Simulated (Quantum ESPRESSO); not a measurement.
# InP (F-43m): zone-centre phonons, part 2 of 2

Aim: the zone-centre modes of InP (F-43m).

Quantum ESPRESSO 7.5; DFT LDA, scalar-relativistic, plane waves, PseudoDojo norm-conserving pseudopotentials.

So far. Step 2 (A first look): A gap of 0.48 eV opens on this mesh, so the crystal is taken as an insulator; the start stands at -1.4 GPa. Step 4 (Self-consistent run for the response): The cell stands at 0.004 GPa, close enough for phonons. The relaxed cell has a = 5.823 Å (conventional setting).

The database entry behind the starting cell differs from later determinations by our own check (0.1 to 0.3 % short, probably kX units), so it need not match the best structure at ambient conditions.

## (5) Linear response at Γ

At q = 0 one unit cell holds all displacements; symmetry groups them into irreducible representations that are solved one by one. The response to a field gives ε∞ and the Born charges, which polar modes need.

ph.in reads:

```
phonons
&INPUTPH
  prefix = 'x'
  outdir = './tmp'
  fildyn = 'g.dyn'
  tr2_ph = 1.0d-18
  epsil  = .true.
/
0.000000000000 0.000000000000 0.000000000000
```

Started as:

```console
$ OMP_NUM_THREADS=1 mpirun -n 8 ph.x -nk 8 -in ph.in > ph.out
```

The log of the run:

```text
[banners, grids, parts of the stress and lines that vanish by symmetry left out]
[banner, memory and clock lines left out]
Program PHONON v.7.5

     ./tmp/x.save/

     IMPORTANT: XC functional enforced from input :
     Exchange-correlation= PW
                           (   1   4   0   0   0   0   0)
     Any further DFT definition will be discarded
     Please, verify this is what you really want

     G-vector sticks info

     Reading collected, re-writing distributed wavefunctions in ./tmp/

     Number and degeneracy of irreps per q-point
       N         xq(1)         xq(2)         xq(3)   N irreps
       1   0.000000000   0.000000000   0.000000000       2
        3   3

     Calculation of q =    0.0000000   0.0000000   0.0000000

     phonons

     bravais-lattice index     =            2
     lattice parameter (alat)  =      11.0030  a.u.
     unit-cell volume          =     333.0223 (a.u.)^3
     number of atoms/cell      =            2
     number of atomic types    =            2
     kinetic-energy cut-off    =      77.0000  Ry
     charge density cut-off    =     308.0000  Ry
     convergence threshold     =      1.0E-18
     beta                      =       0.7000
     number of iterations used =            4
     Exchange-correlation= PW
                           (   1   4   0   0   0   0   0)

     celldm(1)=   11.00300  celldm(2)=    0.00000  celldm(3)=    0.00000
     celldm(4)=    0.00000  celldm(5)=    0.00000  celldm(6)=    0.00000

     crystal axes: (cart. coord. in units of alat)
               a(1) = ( -0.5000  0.0000  0.5000 )
               a(2) = (  0.0000  0.5000  0.5000 )
               a(3) = ( -0.5000  0.5000  0.0000 )

     reciprocal axes: (cart. coord. in units 2 pi/alat)
               b(1) = ( -1.0000 -1.0000  1.0000 )
               b(2) = (  1.0000  1.0000  1.0000 )
               b(3) = ( -1.0000  1.0000 -1.0000 )

     Atoms inside the unit cell:

     Cartesian axes

     site n.  atom      mass           positions (alat units)
        1  In    114.8180   tau(    1) = (    0.00000    0.00000    0.00000  )
        2  P      30.9738   tau(    2) = (   -0.25000    0.25000    0.25000  )

     Computing dynamical matrix for
                    q = (   0.0000000   0.0000000   0.0000000 )

     25 Sym.Ops. (with q -> -q+G )

     G cutoff =  944.5243  (  30467 G-vectors)     FFT grid: ( 45, 45, 45)
     number of k points=    72
                       cart. coord. in units 2pi/alat
        k(    1) = (   0.0000000   0.0000000   0.0000000), wk =   0.0011574
        k(    2) = (  -0.0833333   0.0833333  -0.0833333), wk =   0.0092593
        k(    3) = (  -0.1666667   0.1666667  -0.1666667), wk =   0.0092593
        [... further k-points left out ...]

     PseudoPot. # 1 for In read from file:
     ./pseudo/In.upf
     Pseudo is Norm-conserving + core correction, Zval = 13.0
     Using radial grid of 1894 points,  6 beta functions with:
                l(1) =   0
                l(2) =   0
                l(3) =   1
                l(4) =   1
                l(5) =   2
                l(6) =   2

     PseudoPot. # 2 for P  read from file:
     ./pseudo/P.upf
     Pseudo is Norm-conserving + core correction, Zval =  5.0
     Using radial grid of 1298 points,  6 beta functions with:
                l(1) =   0
                l(2) =   0
                l(3) =   1
                l(4) =   1
                l(5) =   2
                l(6) =   2

     Mode symmetry, T_d (-43m)  point group:

     Electric field:
     Dielectric constant
     Born effective charges as d Force / d E

     Atomic displacements:
     There are    2 irreducible representations

     Representation     1      3 modes -  To be done

     Representation     2      3 modes -  To be done

     Alpha used in Ewald sum =   2.8000

     Electric Fields Calculation

      iter #   1   av.it.:   8.1
      thresh= 1.000E-02 alpha_mix =  0.700 |ddv_scf|^2 =  9.243E-08

      iter #   2   av.it.:  15.7
      thresh= 3.040E-05 alpha_mix =  0.700 |ddv_scf|^2 =  9.029E-09

      iter #   3   av.it.:  15.8
      thresh= 9.502E-06 alpha_mix =  0.700 |ddv_scf|^2 =  1.313E-10

      iter #   4   av.it.:  16.3
      thresh= 1.146E-06 alpha_mix =  0.700 |ddv_scf|^2 =  2.120E-11

      iter #   5   av.it.:  15.7
      thresh= 4.604E-07 alpha_mix =  0.700 |ddv_scf|^2 =  4.079E-13

      iter #   6   av.it.:  15.3
      thresh= 6.387E-08 alpha_mix =  0.700 |ddv_scf|^2 =  5.654E-15

      iter #   7   av.it.:  15.6
      thresh= 7.520E-09 alpha_mix =  0.700 |ddv_scf|^2 =  1.190E-16

      iter #   8   av.it.:  15.9
      thresh= 1.091E-09 alpha_mix =  0.700 |ddv_scf|^2 =  2.246E-19

     End of electric fields calculation

          Dielectric constant in cartesian axis

          (      13.168826163       0.000000000      -0.000000000 )
          (       0.000000000      13.168826163       0.000000000 )
          (      -0.000000000       0.000000000      13.168826163 )

          Effective charges (d Force / dE) in cartesian axis without acoustic sum rule applied (asr)

           atom    1  In    Mean Z*:        2.46931
      Ex  (        2.46931       -0.00000       -0.00000 )
      Ey  (       -0.00000        2.46931        0.00000 )
      Ez  (       -0.00000        0.00000        2.46931 )
           atom    2  P     Mean Z*:       -2.49180
      Ex  (       -2.49180       -0.00000       -0.00000 )
      Ey  (        0.00000       -2.49180       -0.00000 )
      Ez  (        0.00000       -0.00000       -2.49180 )

          Effective charges Sum: Mean:       -0.02249
             -0.02249       -0.00000       -0.00000
             -0.00000       -0.02249        0.00000
             -0.00000        0.00000       -0.02249

          Effective charges (d Force / dE) in cartesian axis with asr applied:
           atom    1  In    Mean Z*:        2.48055
      E*x (        2.48055       -0.00000       -0.00000 )
      E*y (       -0.00000        2.48055        0.00000 )
      E*z (       -0.00000        0.00000        2.48055 )
           atom    2  P     Mean Z*:       -2.48055
      E*x (       -2.48055        0.00000        0.00000 )
      E*y (        0.00000       -2.48055       -0.00000 )
      E*z (        0.00000       -0.00000       -2.48055 )

     Representation #   1 modes #   1   2   3

     Self-consistent Calculation

      iter #   1   av.it.:   7.0
      thresh= 1.000E-02 alpha_mix =  0.700 |ddv_scf|^2 =  5.448E-08

      iter #   2   av.it.:  15.8
      thresh= 2.334E-05 alpha_mix =  0.700 |ddv_scf|^2 =  6.551E-09

      iter #   3   av.it.:  15.7
      thresh= 8.094E-06 alpha_mix =  0.700 |ddv_scf|^2 =  8.652E-11

      iter #   4   av.it.:  16.1
      thresh= 9.302E-07 alpha_mix =  0.700 |ddv_scf|^2 =  1.096E-11

      iter #   5   av.it.:  15.8
      thresh= 3.311E-07 alpha_mix =  0.700 |ddv_scf|^2 =  3.896E-14

      iter #   6   av.it.:  15.7
      thresh= 1.974E-08 alpha_mix =  0.700 |ddv_scf|^2 =  2.953E-16

[...]
End of self-consistent calculation

     Convergence has been achieved

     Representation #   2 modes #   4   5   6

     Self-consistent Calculation

[...]
iter #   3   av.it.:  16.1
      thresh= 7.662E-05 alpha_mix =  0.700 |ddv_scf|^2 =  4.245E-10

      iter #   4   av.it.:  16.2
      thresh= 2.060E-06 alpha_mix =  0.700 |ddv_scf|^2 =  7.934E-12

      iter #   5   av.it.:  15.4
      thresh= 2.817E-07 alpha_mix =  0.700 |ddv_scf|^2 =  7.422E-13

      iter #   6   av.it.:  16.0
      thresh= 8.615E-08 alpha_mix =  0.700 |ddv_scf|^2 =  3.723E-15

      iter #   7   av.it.:  15.4
      thresh= 6.102E-09 alpha_mix =  0.700 |ddv_scf|^2 =  1.116E-16

      iter #   8   av.it.:  16.0
      thresh= 1.056E-09 alpha_mix =  0.700 |ddv_scf|^2 =  1.714E-18

      iter #   9   av.it.:  15.7
      thresh= 1.309E-10 alpha_mix =  0.700 |ddv_scf|^2 =  6.971E-20

     End of self-consistent calculation

     Convergence has been achieved

     Number of q in the star =    1
     List of q in the star:
          1   0.000000000   0.000000000   0.000000000

          Dielectric constant in cartesian axis

          (      13.168826163       0.000000000      -0.000000000 )
          (       0.000000000      13.168826163       0.000000000 )
          (      -0.000000000       0.000000000      13.168826163 )

          Effective charges (d Force / dE) in cartesian axis without acoustic sum rule applied (asr)

           atom    1  In    Mean Z*:        2.46931
      Ex  (        2.46931       -0.00000       -0.00000 )
      Ey  (       -0.00000        2.46931        0.00000 )
      Ez  (       -0.00000        0.00000        2.46931 )
           atom    2  P     Mean Z*:       -2.49180
      Ex  (       -2.49180       -0.00000       -0.00000 )
      Ey  (        0.00000       -2.49180       -0.00000 )
      Ez  (        0.00000       -0.00000       -2.49180 )

          Effective charges Sum: Mean:       -0.02249
             -0.02249       -0.00000       -0.00000
             -0.00000       -0.02249        0.00000
             -0.00000        0.00000       -0.02249

          Effective charges (d Force / dE) in cartesian axis with asr applied:
           atom    1  In    Mean Z*:        2.48055
      E*x (        2.48055       -0.00000       -0.00000 )
      E*y (       -0.00000        2.48055        0.00000 )
      E*z (       -0.00000        0.00000        2.48055 )
           atom    2  P     Mean Z*:       -2.48055
      E*x (       -2.48055        0.00000        0.00000 )
      E*y (        0.00000       -2.48055       -0.00000 )
      E*z (        0.00000       -0.00000       -2.48055 )

     Diagonalizing the dynamical matrix

     q = (    0.000000000   0.000000000   0.000000000 )

 **************************************************************************
     freq (    1) =       0.049944 [THz] =       1.665951 [cm-1]
     freq (    2) =       0.049944 [THz] =       1.665951 [cm-1]
     freq (    3) =       0.049944 [THz] =       1.665951 [cm-1]
     freq (    4) =       9.119886 [THz] =     304.206645 [cm-1]
     freq (    5) =       9.119886 [THz] =     304.206645 [cm-1]
     freq (    6) =       9.119886 [THz] =     304.206645 [cm-1]
 **************************************************************************

     Mode symmetry, T_d (-43m)  point group:

     freq (   1-   3) =          1.7  [cm-1]   --> T_2  G_15 P_4   I+R
     freq (   4-   6) =        304.2  [cm-1]   --> T_2  G_15 P_4   I+R
```

Wall time 3.8 min (8 MPI ranks of Arm Neoverse V1, shared host).

Read from the output:

| Property | Result |
| --- | --- |
| miss of the charge sum rule | 0.02249 e |
| largest acoustic frequency at the zone centre before the sum rule | 1.67 cm⁻¹ |
| highest optical zone-centre mode (no LO-TO term) | 304.2 cm⁻¹ |
| lowest optical zone-centre mode | 304.2 cm⁻¹ |
| mean high-frequency dielectric constant | 13.17 |
| largest Born charge in size (third of the trace) | 2.492 e |

Born charge (rows field, columns displacement), before the sum rule (e), principal values of the symmetric part by kind of site:

| atom | atoms with these values | low | middle | high | mean |
| --- | --- | --- | --- | --- | --- |
| In1 | 1 | 2.47 | 2.47 | 2.47 | 2.47 |
| P2 | 1 | -2.49 | -2.49 | -2.49 | -2.49 |

In full for In1:

```
2.47 0.00 0.00
0.00 2.47 0.00
0.00 0.00 2.47
```

High-frequency dielectric tensor:

```
13.17  0.00  0.00
 0.00 13.17  0.00
 0.00  0.00 13.17
```

The acoustic modes at Γ come out as far as 1.7 cm⁻¹ from zero, where they should vanish, a small numerical error; the Born charges miss their sum rule by 0.022 e, which is fair.

## (6) Modes with the sum rule

A rigid shift of the crystal must cost nothing, but grids and finite bases break this; the acoustic sum rule is imposed before the matrix is diagonalised again. With Born charges the intensities follow, and the static dielectric tensor.

dynmat.in reads:

```
&INPUT
  fildyn = 'g.dyn'
  asr    = 'simple'
  fileig = 'dynmat.eig'
  lperm  = .true.
/
```

Started as:

```console
$ dynmat.x -in dynmat.in > dynmat.out
```

The log of the run:

```text
[banner, memory and clock lines left out]
Program DYNMAT v.7.5

     Reading Dynamical Matrix from file g.dyn
     ...Force constants read
     ...epsilon and Z* read
     A direction for q was not specified:TO-LO splitting will be absent

     Polarizability (A^3 units)
     multiply by 0.197774 for Clausius-Mossotti correction
        47.787631    0.000000   -0.000000
         0.000000   47.787631    0.000000
        -0.000000    0.000000   47.787631

     IR activities are in (D/A)^2/amu units

# mode   [cm-1]    [THz]      IR
    1     -0.00   -0.0000    0.0000
    2      0.00    0.0000    0.0000
    3      0.00    0.0000    0.0000
    4    304.20    9.1198    5.8196
    5    304.20    9.1198    5.8196
    6    304.20    9.1198    5.8196

Electronic dielectric permittivity tensor (relative, adimensional)
        13.168826    0.000000   -0.000000
         0.000000   13.168826    0.000000
        -0.000000    0.000000   13.168826

 ... with zone-center polar mode contributions
        15.886769    0.000000    0.000000
         0.000000   15.886769    0.000000
         0.000000    0.000000   15.886769
```

It took 0.45 s on 1 thread.

Read from the output:

* mean static dielectric constant: 15.89

Unit eigenvectors of the mass-weighted matrix after the sum rule; no LO-TO term. Modes at Γ, with each element's share of the kinetic energy:

| mode | frequency (cm⁻¹) | symmetry | In % | P % |
| --- | --- | --- | --- | --- |
| 1 | 0.0 | acoustic | 79 | 21 |
| 2 | 0.0 | acoustic | 79 | 21 |
| 3 | 0.0 | acoustic | 79 | 21 |
| 4 | 304.2 | T2 | 21 | 79 |
| 5 | 304.2 | T2 | 21 | 79 |
| 6 | 304.2 | T2 | 21 | 79 |

Displacements in mode 6 (304.2 cm⁻¹), the largest set to 1:
```
In1 -0.27  0.00  0.00
P2   1.00  0.00  0.00
```

Degenerate modes summed, no LO-TO term. Lines of the infrared spectrum (strongest = 100):

| position (cm⁻¹) | lines merged | label | IR intensity, relative |
| --- | --- | --- | --- |
| 304 | 3 | T2 | 100 |

Static dielectric tensor (ions relaxed, fixed cell):

```
15.89  0.00  0.00
 0.00 15.89  0.00
 0.00  0.00 15.89
```

The rule moves no optical mode by more than 0.1 cm⁻¹.

## (7) Modes along a direction of q (1 0 0)

A longitudinal polar mode sets up a macroscopic field that stiffens it; the term hangs on the direction from which q goes to zero.

dynmat.in reads:

```
&INPUT
  fildyn = 'g.dyn'
  asr    = 'simple'
  fileig = 'dynmat.eig'
  q(1)   = 1.0
  q(2)   = 0.0
  q(3)   = 0.0
/
```

Started as:

```console
$ dynmat.x -in dynmat.in > dynmat.out
```

The log of the run:

```text
[banner, memory and clock lines left out]
Program DYNMAT v.7.5

     Reading Dynamical Matrix from file g.dyn
     ...Force constants read
     ...epsilon and Z* read

     Polarizability (A^3 units)
     multiply by 0.197774 for Clausius-Mossotti correction
        47.787631    0.000000   -0.000000
         0.000000   47.787631    0.000000
        -0.000000    0.000000   47.787631

     IR activities are in (D/A)^2/amu units

# mode   [cm-1]    [THz]      IR
    1     -0.00   -0.0000    0.0000
    2      0.00    0.0000    0.0000
    3      0.00    0.0000    0.0000
    4    304.20    9.1198    5.8196
    5    304.20    9.1198    5.8196
    6    334.13   10.0168    5.8196
```

Wall time 0.45 s (1 thread).

Read from the output:

- highest mode moved by the LO-TO term: 334.1 cm⁻¹

Zone-centre frequencies as printed; negative means imaginary. Modes:

| mode | frequency (cm⁻¹) |
| --- | --- |
| 1 | 0 |
| 2 | 0 |
| 3 | 0 |
| 4 | 304.2 |
| 5 | 304.2 |
| 6 | 334.1 |

The field moves one mode, from 304 to 334 cm⁻¹; the others stay.

## (8) What came out

```yaml
space_group_after_relaxation: F-43m
volume_per_atom: 24.7 Å³
gap_on_the_k_mesh: 0.595 eV
highest_optical_zone_centre_mode_no_lo_to_term: 304.2 cm⁻¹
highest_mode_moved_by_the_lo_to_term_probably_not_converged_in_the_k_mesh: 334.1 cm⁻¹
mean_high_frequency_dielectric_constant_probably_not_converged_in_the_k_mesh: 13.2
largest_born_charge_in_size_third_of_the_trace_probably_not_converged_in_the_k_mesh: 2.49 e
mean_static_dielectric_constant_probably_not_converged_in_the_k_mesh: 15.9
imaginary_optical_modes_at_the_zone_centre_no_q_mesh_in_this_session: none
```

What this shows: At the LDA level the optical modes of InP (F-43m) at the zone centre (no LO-TO term) lie at 304 cm⁻¹. Along the directions run, the highest mode that the macroscopic field moves lies at 334 cm⁻¹. Lattice motion raises the mean dielectric constant from 13.17 to 15.89. ε∞, the Born charges and what follows from them are probably not converged in the k mesh. The Lyddane-Sachs-Teller relation holds: (ωLO/ωTO)² is 1.21 and ε₀/ε∞ is 1.21. These are harmonic frequencies at zero temperature: anharmonic shifts and linewidths and thermal expansion are left out.

Comparison with the measured values:

| quantity | measured | LDA PseudoDojo norm-conserving, Quantum ESPRESSO |
| --- | --- | --- |
| Raman mode, TO, bulk (cm⁻¹) | 306 | 304 (-0.6 %) |

Measured values from pmc:7414113 (2020).

**Verdict.** The Raman mode is off by -0.6 %: good agreement. The grades are ours: good and fair within 3 and 7 % for the Raman mode. For Raman mode the calculation has a static lattice, without zero-point motion or thermal expansion. Limits of convergence are named above.

[Host names and launcher messages were left out of these logs when they were recorded.]

[Logs are printed without paths, hosts, clocks, repeated set-up lines and the standing remarks that a program may print on its own settings, such as how far it seeks lower states.]

[Hosts, paths, dates, database ids (printed as entryN), source tags and the programs' standing remarks are cut or masked in the printed files.]
